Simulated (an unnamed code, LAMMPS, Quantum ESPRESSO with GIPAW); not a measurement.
# Melt-quench, DFT and GIPAW on a model phosphosilicate glass, part 3 of 3

LAMMPS, the unnamed code and Quantum ESPRESSO with GIPAW; PBE.

So far. Step 3 (Field gradients): Valence density in the bc plane at fractional x = 0.111, with atoms of P and Si and Na and O within 0.2 Å of it. It is the smooth field of the valence electrons, not physical close to the nuclei.

### 5. Shieldings

Level of this step: DFT, PBE, plane-wave PAW (pslibrary 1.0.0 recipes), scalar-relativistic, GIPAW shieldings (Quantum ESPRESSO with GIPAW).

A weak, long-wave magnetic field induces currents, and the field that they make at each nucleus is its shielding.

The input, nmr.in:

```
&inputgipaw
  job = 'nmr'
  prefix = 'x'
  tmp_dir = './tmp/'
  restart_mode = 'from_scratch'
  verbosity = 'low'
  q_gipaw = 0.01
  spline_ps = .true.
  conv_threshold = 1.0d-12
  use_nmr_macroscopic_shape = .false.
  pawproj(1) = .true.
  pawproj(2) = .true.
  pawproj(3) = .true.
  pawproj(4) = .true.
  pawproj(5) = .true.
/
```

On the command line:

```console
mpirun -np 4 gipaw.x -in nmr.in > nmr.out
```

The log of the run:

```text
[banner, memory and clock lines left out]
[a note of our patched build left out]

     Parallelizing q-star over 1 images

     IMPORTANT: XC functional enforced from input :
     Exchange-correlation= PBE
                           (   1   4   3   4   0   0   0)
     Any further DFT definition will be discarded
     Please, verify this is what you really want

     Check: negative core charge=   -0.000001
[...]
projs nearly linearly dependent: l=0  n1,n2= 1, 2  s=  0.99170024
[...]
alpha_pv=     99.7973 eV

     spline_ps is .false., expect some extrapolation errors

     q-space interpolation up to    84.00 Rydberg

     GIPAW job: nmr
     NMR macroscopic correction: no
[...]
Computing the magnetic susceptibility     isolve=0    ethr=  0.1000E-11
     Starting from scratch
     k-point #    1 of     4      pool #  1
[...]
End of magnetic susceptibility calculation

     f-sum rule (1st term):
          -151.7362         -0.0133          0.0092
            -0.0138       -151.7417          0.0016
             0.0079          0.0010       -151.7355

     f-sum rule (2nd term):
            -4.8127          0.0160         -0.0006
             0.0167         -4.7846         -0.0047
            -0.0000         -0.0054         -4.7979

     f-sum rule (should be  -156.5642):
          -156.5489          0.0028          0.0086
             0.0029       -156.5263         -0.0031
             0.0078         -0.0044       -156.5334

[... susceptibilities left out ...]
     Contributions to the NMR chemical shifts: -------------------------------

     Macroscopic shape contribution in ppm:                    0.00
             0.0000          0.0000          0.0000
             0.0000          0.0000          0.0000
             0.0000          0.0000          0.0000

     Core contribution in ppm:

     Atom  1  P   pos: (  0.814951  0.124136  0.504235)  core sigma:         908.79
     Atom  2  P   pos: (  0.224296  0.861801  0.817945)  core sigma:         908.79
     Atom  3  Si  pos: (  0.189179  0.187962  0.555953)  core sigma:         837.79
     Atom  4  Si  pos: (  0.365872  0.442705  0.297286)  core sigma:         837.79
     Atom  5  Si  pos: (  0.975308  0.557101  0.821457)  core sigma:         837.79
     Atom  6  Ca  pos: (  0.835610  0.600542  0.366988)  core sigma:        1265.05
     Atom  7  Ca  pos: (  0.783351  0.218259  1.028761)  core sigma:        1265.05
     Atom  8  Na  pos: (  0.560409  0.410908  0.661212)  core sigma:         377.27
     Atom  9  Na  pos: (  0.291201  0.809543  0.264093)  core sigma:         377.27
     Atom 10  Na  pos: (  0.604512  0.826115  0.659120)  core sigma:         377.27
     Atom 11  Na  pos: (  0.125262  0.326314  0.036783)  core sigma:         377.27
     Atom 12  O   pos: (  0.427181  0.352134  0.104728)  core sigma:         271.07
     Atom 13  O   pos: ( -0.023528  0.046461 -0.016405)  core sigma:         271.07
     Atom 14  O   pos: (  0.113124  0.345465  0.685590)  core sigma:         271.07
     Atom 15  O   pos: (  0.787564  0.907066  0.399103)  core sigma:         271.07
     Atom 16  O   pos: (  0.924549  0.502809  1.026092)  core sigma:         271.07
[...]
Atom 26  O   pos: (  0.502674  0.587802  0.390626)  core sigma:         271.07

     Bare contribution in ppm:

     Atom  1  P   pos: (  0.814951  0.124136  0.504235)  bare sigma:         -39.97
[...]
Atom  2  P   pos: (  0.224296  0.861801  0.817945)  bare sigma:         -39.26
[...]
Atom  3  Si  pos: (  0.189179  0.187962  0.555953)  bare sigma:         -26.57
[...]
Atom  4  Si  pos: (  0.365872  0.442705  0.297286)  bare sigma:         -26.89
[...]
Atom  5  Si  pos: (  0.975308  0.557101  0.821457)  bare sigma:         -25.96
[...]
Atom  2  P   pos: (  0.224296  0.861801  0.817945)  Total sigma:         293.21
[...]
P       2    anisotropy:    176.32    eta:    0.6584
[...]
Atom  3  Si  pos: (  0.189179  0.187962  0.555953)  Total sigma:         423.61
[...]
Si      3    anisotropy:     48.87    eta:    0.9460
[...]
Atom  4  Si  pos: (  0.365872  0.442705  0.297286)  Total sigma:         390.88
[...]
Si      4    anisotropy:   -105.50    eta:    0.4713
[...]
Atom  5  Si  pos: (  0.975308  0.557101  0.821457)  Total sigma:         417.96
[...]
Si      5    anisotropy:    146.31    eta:    0.4408
[...]
Atom  6  Ca  pos: (  0.835610  0.600542  0.366988)  Total sigma:        1088.86
[...]
Ca      6    anisotropy:     44.65    eta:    0.5986
[...]
Atom  7  Ca  pos: (  0.783351  0.218259  1.028761)  Total sigma:        1084.28
[...]
Ca      7    anisotropy:    127.82    eta:    0.2310
[...]
Atom  8  Na  pos: (  0.560409  0.410908  0.661212)  Total sigma:         545.30
[...]
Na      8    anisotropy:    -16.97    eta:    0.7375
[...]
Atom  9  Na  pos: (  0.291201  0.809543  0.264093)  Total sigma:         548.49
[...]
Na      9    anisotropy:    -20.66    eta:    0.9283
[...]
Atom 10  Na  pos: (  0.604512  0.826115  0.659120)  Total sigma:         547.45
[...]
Na     10    anisotropy:    -19.35    eta:    0.8862
[...]
Atom 11  Na  pos: (  0.125262  0.326314  0.036783)  Total sigma:         528.23
[...]
Na     11    anisotropy:     35.23    eta:    0.3529
[...]
Atom 12  O   pos: (  0.427181  0.352134  0.104728)  Total sigma:         123.55
[...]
O      12    anisotropy:    173.18    eta:    0.1487
[...]
Atom 13  O   pos: ( -0.023528  0.046461 -0.016405)  Total sigma:         136.82
[...]
O      13    anisotropy:    109.37    eta:    0.1074
[...]
Atom 14  O   pos: (  0.113124  0.345465  0.685590)  Total sigma:         194.14
[...]
O      14    anisotropy:     77.09    eta:    0.0942
[...]
Atom 15  O   pos: (  0.787564  0.907066  0.399103)  Total sigma:         139.92
[...]
O      15    anisotropy:    125.89    eta:    0.0491
[...]
Atom 16  O   pos: (  0.924549  0.502809  1.026092)  Total sigma:         126.61
[...]
O      16    anisotropy:    -88.88    eta:    0.4247
[...]
Atom 17  O   pos: (  0.813325  0.590195  0.684051)  Total sigma:         181.49
[...]
O      17    anisotropy:     85.31    eta:    0.1871
[...]
Atom 18  O   pos: (  0.158038  0.516916  0.283942)  Total sigma:         165.17
[...]
O      18    anisotropy:    126.79    eta:    0.2487
[...]
Atom 19  O   pos: (  0.747262  0.152649  0.700222)  Total sigma:         149.92
[...]
O      19    anisotropy:    110.57    eta:    0.1468
[...]
Atom 20  O   pos: (  0.124396  0.699929  0.722535)  Total sigma:         159.15
[...]
O      20    anisotropy:    107.92    eta:    0.0931
[...]
Atom 21  O   pos: (  0.771838  0.282609  0.377490)  Total sigma:         115.73
[...]
O      21    anisotropy:     72.04    eta:    0.3302
[...]
Atom 22  O   pos: (  0.391407  0.798151  0.916317)  Total sigma:         159.56
[...]
O      22    anisotropy:     87.29    eta:    0.2893
[...]
Atom 23  O   pos: (  0.272102  0.017182  0.679337)  Total sigma:         151.25
[...]
O      23    anisotropy:    101.29    eta:    0.0947
[...]
Atom 24  O   pos: (  0.361952  0.255903  0.443129)  Total sigma:         181.83
[...]
O      24    anisotropy:     67.09    eta:    0.1038
[...]
Atom 25  O   pos: (  1.036603  0.117733  0.509648)  Total sigma:         153.54
[...]
O      25    anisotropy:    100.32    eta:    0.0552
[...]
Atom 26  O   pos: (  0.502674  0.587802  0.390626)  Total sigma:         183.90
[...]
O      26    anisotropy:     80.63    eta:    0.0421
[...]
```

This build of gipaw.x prints that it isn't audited and that its numbers are no references by themselves.

The f-sum rule, a check on cutoff and mesh, is missed by at most 0.038 electrons on its diagonal, or 0.001 an atom.

### 6. Sites, surroundings and shifts

To read the numbers as a spectroscopist would, each atom is sorted by its first and second neighbours.

Shifts follow from reference lines fitted to measured solids with this functional and these files. 29Si: δ = (307.6 − σ) / 1.246, zero at TMS, fitted to 11 measured sites in Al2Si2O5(OH)4, Al2SiO5, BaSiO3, Li2Si2O5, LiAlSi2O6, Mg3Si4O10(OH)2, Na2Si2O5, SiO2 and SrLi2SiO4 and others, with a scatter of 1.4 ppm (standard error over the points kept); 31P: δ = (280.8 − σ) / 1.327, zero at 85 % H3PO4, fitted to 6 measured sites in AlPO4, BPO4, CaHPO4·2H2O, GaPO4, Li3PO4 and NH4H2PO4, with a scatter of 0.93 ppm (standard error over the points kept); 23Na: δ = (558.5 − σ) / 1.367, zero at aqueous Na+, fitted to 5 measured sites in Na2S, Na2Si2O5, NaCl, NaF and NaOH, with a scatter of 2.9 ppm (standard error over the points kept). Those crystals were relaxed in atoms and cell by the unnamed code on the PAW set used for this model (soft_1). The σ that goes into the lines is σ_iso plus the shape term of a spherical sample, 7.2 ppm here. No line is used for 43Ca: fewer than four measured compounds were at hand. The silicon line rests on four-coordinate oxides alone. Of the shifts, some of 23Na (fitted from 7.17 to 49.8 ppm) lie beyond the fitted range, where the error can exceed the scatter.

The shieldings hold no macroscopic shape term. Neighbours count within bond cut-offs, each next neighbour once, also across a shared edge; Qn counts bridges to any network cation, and angles are those at anions between two network cations; modifiers count anions within a fixed reach (Li 2.6, Na and Ca 3.0, Sr 3.2, Ba 3.4, K 3.45 Å to O), and bonds to H stay out of an anion's mean; (×n) marks like atoms. Qn is a tetrahedron with n bridging anions; a number in brackets is a coordination number. C_Q is for 23Na, 17O and 43Ca.

```
atom       surroundings          further  mean bond (Å)  bridge angle (°)  σ_iso (ppm)  span (ppm)  δ_iso (ppm)  C_Q (MHz)   η_Q
  P1                 Q1        next 1 Si          1.562               132        283.4       143.6         -7.4          -     -
  P2                 Q2        next 2 Si          1.560               141        293.2       215.0        -14.8          -     -
 Si3                 Q4   next 2 P, 2 Si          1.635               136        423.6        64.3        -98.9          -     -
 Si4                 Q1        next 1 Si          1.665               125        390.9       122.1        -72.6          -     -
 Si5                 Q2   next 1 P, 1 Si          1.649               152        418.0       167.8        -94.3          -     -
 Ca6              Ca[6]                -          2.374                 -         1089          54            -       1.94  0.49
 Ca7              Ca[5]                -          2.359                 -         1084         138            -       5.41  0.64
 Na8              Na[5]                -          2.473                 -        545.3        21.1          4.4       3.10  0.41
 Na9              Na[4]                -          2.437                 -        548.5        27.1          2.1      -2.20  0.35
Na10              Na[6]                -          2.504                 -        547.4        25.1          2.8       2.61  0.71
Na11              Na[5]                -          2.387                 -        528.2        39.4         16.9       3.91  0.97
 O12  non-bridging Si-O  near 1 Ca, 1 Na          1.640                 -        123.6       181.8            -      -3.42  0.03
 O13   non-bridging P-O  near 1 Ca, 1 Na          1.518                 -        136.8       113.3            -      -5.49  0.06
 O14   bridging Si-O-Si        near 1 Na          1.655               155        194.1        79.5            -      -6.02  0.31
 O15   non-bridging P-O  near 1 Ca, 1 Na          1.520                 -        139.9       127.9            -      -5.43  0.14
 O16  non-bridging Si-O  near 2 Ca, 1 Na          1.612                 -        126.6       101.5            -      -3.26  0.48
 O17  non-bridging Si-O  near 1 Ca, 2 Na          1.592                 -        181.5        90.6            -      -3.28  0.22
 O18  non-bridging Si-O  near 1 Ca, 2 Na          1.637                 -        165.2       137.3            -      -3.28  0.46
 O19   non-bridging P-O  near 1 Ca, 2 Na          1.550                 -        149.9       116.0            -      -5.95  0.09
 O20    bridging P-O-Si                -          1.634               148        159.2       111.3            -      -8.09  0.24
 O21   non-bridging P-O  near 2 Ca, 1 Na          1.536                 -        115.7        80.0            -      -5.70  0.14
 O22   non-bridging P-O        near 2 Na          1.511                 -        159.6        95.7            -      -5.22  0.23
 O23    bridging P-O-Si        near 1 Na          1.656               133        151.2       104.5            -      -7.02  0.38
 O24   bridging Si-O-Si        near 1 Na          1.682               125        181.8        69.4            -      -4.67  0.33
 O25    bridging P-O-Si        near 1 Na          1.644               132        153.5       102.2            -      -6.89  0.57
 O26  non-bridging Si-O  near 1 Ca, 3 Na          1.630                 -        183.9        81.8            -      -3.25  0.18
```

Gathered by surroundings (P_Q = |C_Q| (1 + η²/3)^½):

```
nucleus       surroundings  atoms  scale  mean (ppm)     range (ppm)  mean P_Q (MHz)
   29Si                 Q1      1  δ_iso       -72.6               -               -
   29Si                 Q2      1  δ_iso       -94.3               -               -
   29Si                 Q4      1  δ_iso       -98.9               -               -
    31P                 Q1      1  δ_iso        -7.4               -               -
    31P                 Q2      1  δ_iso       -14.8               -               -
   23Na              Na[5]      2  δ_iso        10.6     4.4 to 16.9            3.84
   23Na              Na[6]      1  δ_iso         2.8               -            2.83
   23Na              Na[4]      1  δ_iso         2.1               -            2.24
    17O   non-bridging P-O      5  σ_iso       140.4  115.7 to 159.6            5.57
    17O    bridging P-O-Si      3  σ_iso       154.6  151.2 to 159.2            7.54
    17O  non-bridging Si-O      5  σ_iso       156.1  123.6 to 183.9            3.35
    17O   bridging Si-O-Si      2  σ_iso       188.0  181.8 to 194.1            5.43
   43Ca              Ca[5]      1  σ_iso        1084               -            5.77
   43Ca              Ca[6]      1  σ_iso        1089               -            2.01
```

Simulated spectrum: 29Si MAS at 10 kHz, 18.8 T (159.2 MHz), lines broadened by 4 ppm; rigid lattice, with dipolar and J couplings left out.

δ (ppm), intensity and a bar:
```
       57       0.00 
       49       0.00 
       40       0.00 
       31       0.01 
       23       0.00 
       14       0.00 
        5       0.00 
       -3       0.00 
      -12       0.02 #
      -21       0.00 
      -30       0.06 ##
      -32       0.11 ###
      -38       0.01 
      -47       0.00 
      -56       0.00 
      -64       0.01 
      -73       0.85 #########################
      -82       0.02 
      -90       0.09 ###
      -95       0.84 #########################
      -99       1.00 ##############################
     -108       0.01 
     -116       0.00 
     -125       0.00 
     -134       0.04 #
     -135       0.06 ##
     -142       0.00 
     -151       0.00 
     -157       0.08 ##
     -160       0.03 #
     -169       0.00 
     -177       0.00 
     -186       0.00 
     -195       0.00 
     -203       0.00 
     -212       0.00 
     -221       0.02 #
     -229       0.00 
     -238       0.00 
     -246       0.00
```

Well-separated maxima, weaker and overlapping ones left out (ppm: height): -32: 0.11, -73: 0.85, -95: 0.84, -99: 1.00, -135: 0.06, -157: 0.08. Spinning sidebands lie 63 ppm apart.

Simulated spectrum: 31P MAS at 10 kHz, 14.1 T (243.2 MHz), lines broadened by 4 ppm; rigid lattice, with dipolar and J couplings left out.

δ (ppm), intensity and a bar:
```
    134.4       0.00 
    125.9       0.00 
    117.3       0.00 
    108.8       0.01 
    100.2       0.00 
     91.7       0.00 
     83.1       0.00 
     74.6       0.05 ##
     67.5       0.06 ##
     66.1       0.04 #
     57.5       0.00 
     49.0       0.00 
     40.4       0.00 
     34.0       0.16 #####
     31.9       0.10 ###
     26.2       0.35 ##########
     23.3       0.08 ###
     14.8       0.00 
      6.2       0.01 
     -2.3       0.04 #
     -7.3       1.00 ##############################
    -10.9       0.23 #######
    -14.4       0.66 ####################
    -19.4       0.05 #
    -27.9       0.01 
    -36.5       0.00 
    -45.0       0.04 #
    -48.6       0.24 #######
    -53.6       0.11 ###
    -55.7       0.25 ########
    -62.1       0.01 
    -70.7       0.00 
    -79.2       0.00 
    -87.8       0.01 
    -96.3       0.09 ###
    -97.0       0.10 ###
   -104.9       0.00 
   -113.4       0.00 
   -122.0       0.00 
   -130.5       0.00 
   -139.0       0.01 
   -147.6       0.00 
   -156.1       0.00 
   -164.0       0.00
```

Well-separated maxima, weaker and overlapping ones left out (ppm: height): 67.5: 0.06, 34.0: 0.16, 26.2: 0.35, -7.3: 1.00, -14.4: 0.66, -48.6: 0.24, -55.7: 0.25, -97.0: 0.10. Spinning sidebands lie 41 ppm apart.

Simulated spectrum: 23Na fast MAS, 18.8 T (211.9 MHz), central transition to second order, lines broadened by 5 ppm; rigid lattice, with dipolar and J couplings and satellite transitions left out.

δ (ppm), intensity and a bar:
```
     37.9       0.00 
     36.0       0.00 
     34.0       0.00 
     32.1       0.00 
     30.1       0.00 
     28.1       0.00 
     26.2       0.00 
     24.2       0.00 
     22.3       0.01 
     20.3       0.01 
     18.3       0.03 #
     16.4       0.05 ##
     14.4       0.08 ##
     12.5       0.10 ###
     10.5       0.12 ####
      8.6       0.16 #####
      6.6       0.23 #######
      4.6       0.36 ###########
      2.7       0.60 ##################
      0.7       0.90 ###########################
     -0.9       1.00 ##############################
     -1.2       0.99 ##############################
     -3.2       0.78 #######################
     -5.2       0.45 ##############
     -7.1       0.21 ######
     -9.1       0.09 ###
    -11.0       0.04 #
    -13.0       0.02 #
    -14.9       0.01 
    -16.9       0.01 
    -18.9       0.01 
    -20.8       0.01 
    -22.8       0.00 
    -24.7       0.00 
    -26.7       0.00 
    -28.7       0.00 
    -30.4       0.00
```

Well-separated maxima, weaker and overlapping ones left out (ppm: height): -0.9: 1.00.

### 7. Beside measured glasses

The compositions differ from the model's, so these are comparisons of like units and no test of the model as a whole.

```
nucleus  unit  quantity  model, mean  atoms  measured                       in                                                                                                                                                                                       source
   29Si    Q1     δ_iso    -72.6 ppm      1   -75 ppm  CaO–SiO2−(P2O5) glasses  “Local structures of mesoporous bioactive glasses and their surface alterations in vitro: inferences from solid-state nuclear magnetic resonance” (2012; pmc:3270387), quoting earlier work
   29Si    Q2     δ_iso    -94.3 ppm      1   -83 ppm  CaO–SiO2−(P2O5) glasses  “Local structures of mesoporous bioactive glasses and their surface alterations in vitro: inferences from solid-state nuclear magnetic resonance” (2012; pmc:3270387), quoting earlier work
```

### 8. What came out

| Quantity | Value |
| --- | --- |
| non-bridging anions per network cation | 2.00 |
| 29Si in Q1 | 1 atom, mean δ_iso -72.6 ppm |
| 29Si in Q2 | 1 atom, mean δ_iso -94.3 ppm |
| 29Si in Q4 | 1 atom, mean δ_iso -98.9 ppm |
| 31P in Q1 | 1 atom, mean δ_iso -7.4 ppm |
| 31P in Q2 | 1 atom, mean δ_iso -14.8 ppm |
| 23Na, Na with 5 neighbours | 2 atoms, mean δ_iso 10.6 ppm, mean P_Q 3.84 MHz |
| 23Na, Na with 6 neighbours | 1 atom, mean δ_iso 2.8 ppm, mean P_Q 2.83 MHz |
| 23Na, Na with 4 neighbours | 1 atom, mean δ_iso 2.1 ppm, mean P_Q 2.24 MHz |
| 17O, non-bridging P-O | 5 atoms, mean σ_iso 140.4 ppm, mean P_Q 5.57 MHz |
| 17O, bridging P-O-Si | 3 atoms, mean σ_iso 154.6 ppm, mean P_Q 7.54 MHz |
| 17O, non-bridging Si-O | 5 atoms, mean σ_iso 156.1 ppm, mean P_Q 3.35 MHz |
| 17O, bridging Si-O-Si | 2 atoms, mean σ_iso 188.0 ppm, mean P_Q 5.43 MHz |
| 43Ca, Ca with 5 neighbours | 1 atom, mean σ_iso 1084 ppm, mean P_Q 5.77 MHz |
| 43Ca, Ca with 6 neighbours | 1 atom, mean σ_iso 1089 ppm, mean P_Q 2.01 MHz |

In words: The 26 atoms fall into 14 classes of surroundings; 29Si covers δ_iso -98.9 to -72.6 ppm over Q1, Q2 and Q4. The mean 29Si shift doesn't fall clearly at every step from Q1 to Q4 here (-21.7 and -2.3 ppm per bridge), as the usual order would have it; the classes hold few atoms. The mean 31P shift falls with the number of bridging anions, by 7 ppm per bridge from Q1 to Q2, the order on which Qn assignments rest, though with so few atoms angles weigh in as well. Non-bridging oxygens have smaller couplings than bridging ones (mean P_Q 4.5 against 6.7 MHz), as their bonds to the modifiers are more ionic. The cell grew by 7.4 % in volume. Of the shifts compared, 29Si in Q2 lies farthest from the measured value, by 11.3 ppm, and 29Si in Q1 nearest, by 2.4 ppm. The shares of structural units belong to this one small cell, cooled at 20 K/ps, and are not those of a real glass; strain and the lack of motion tend to raise C_Q of tetrahedral and modifier sites. In tests on four oxide crystals this set-up gave field gradients 4 to 9 % above those of a second PAW code at oxygen, and 6 % below at Al in corundum. Semilocal functionals place the empty d states of Ca too low, which deshields neighbouring O and F too much. The k mesh (2×2×2, shifted) is coarse and was not converged for this cell.

[Banner, clock, file and message-heading lines were taken out of the pw.x and gipaw.x logs.]

[Logs are printed without paths, hosts, clocks, repeated set-up lines and the standing remarks that a program may print on its own settings, such as how far it seeks lower states.]

[Hosts, paths, dates, database ids (printed as entryN), source tags and the programs' standing remarks are cut or masked in the printed files.]

[Where a shifted k mesh is named, it is that of the shielding runs; field gradients and relaxations by the unnamed code can have run on the unshifted mesh.]

[This study's Quantum ESPRESSO runs used a patched development version (8.0dev).]
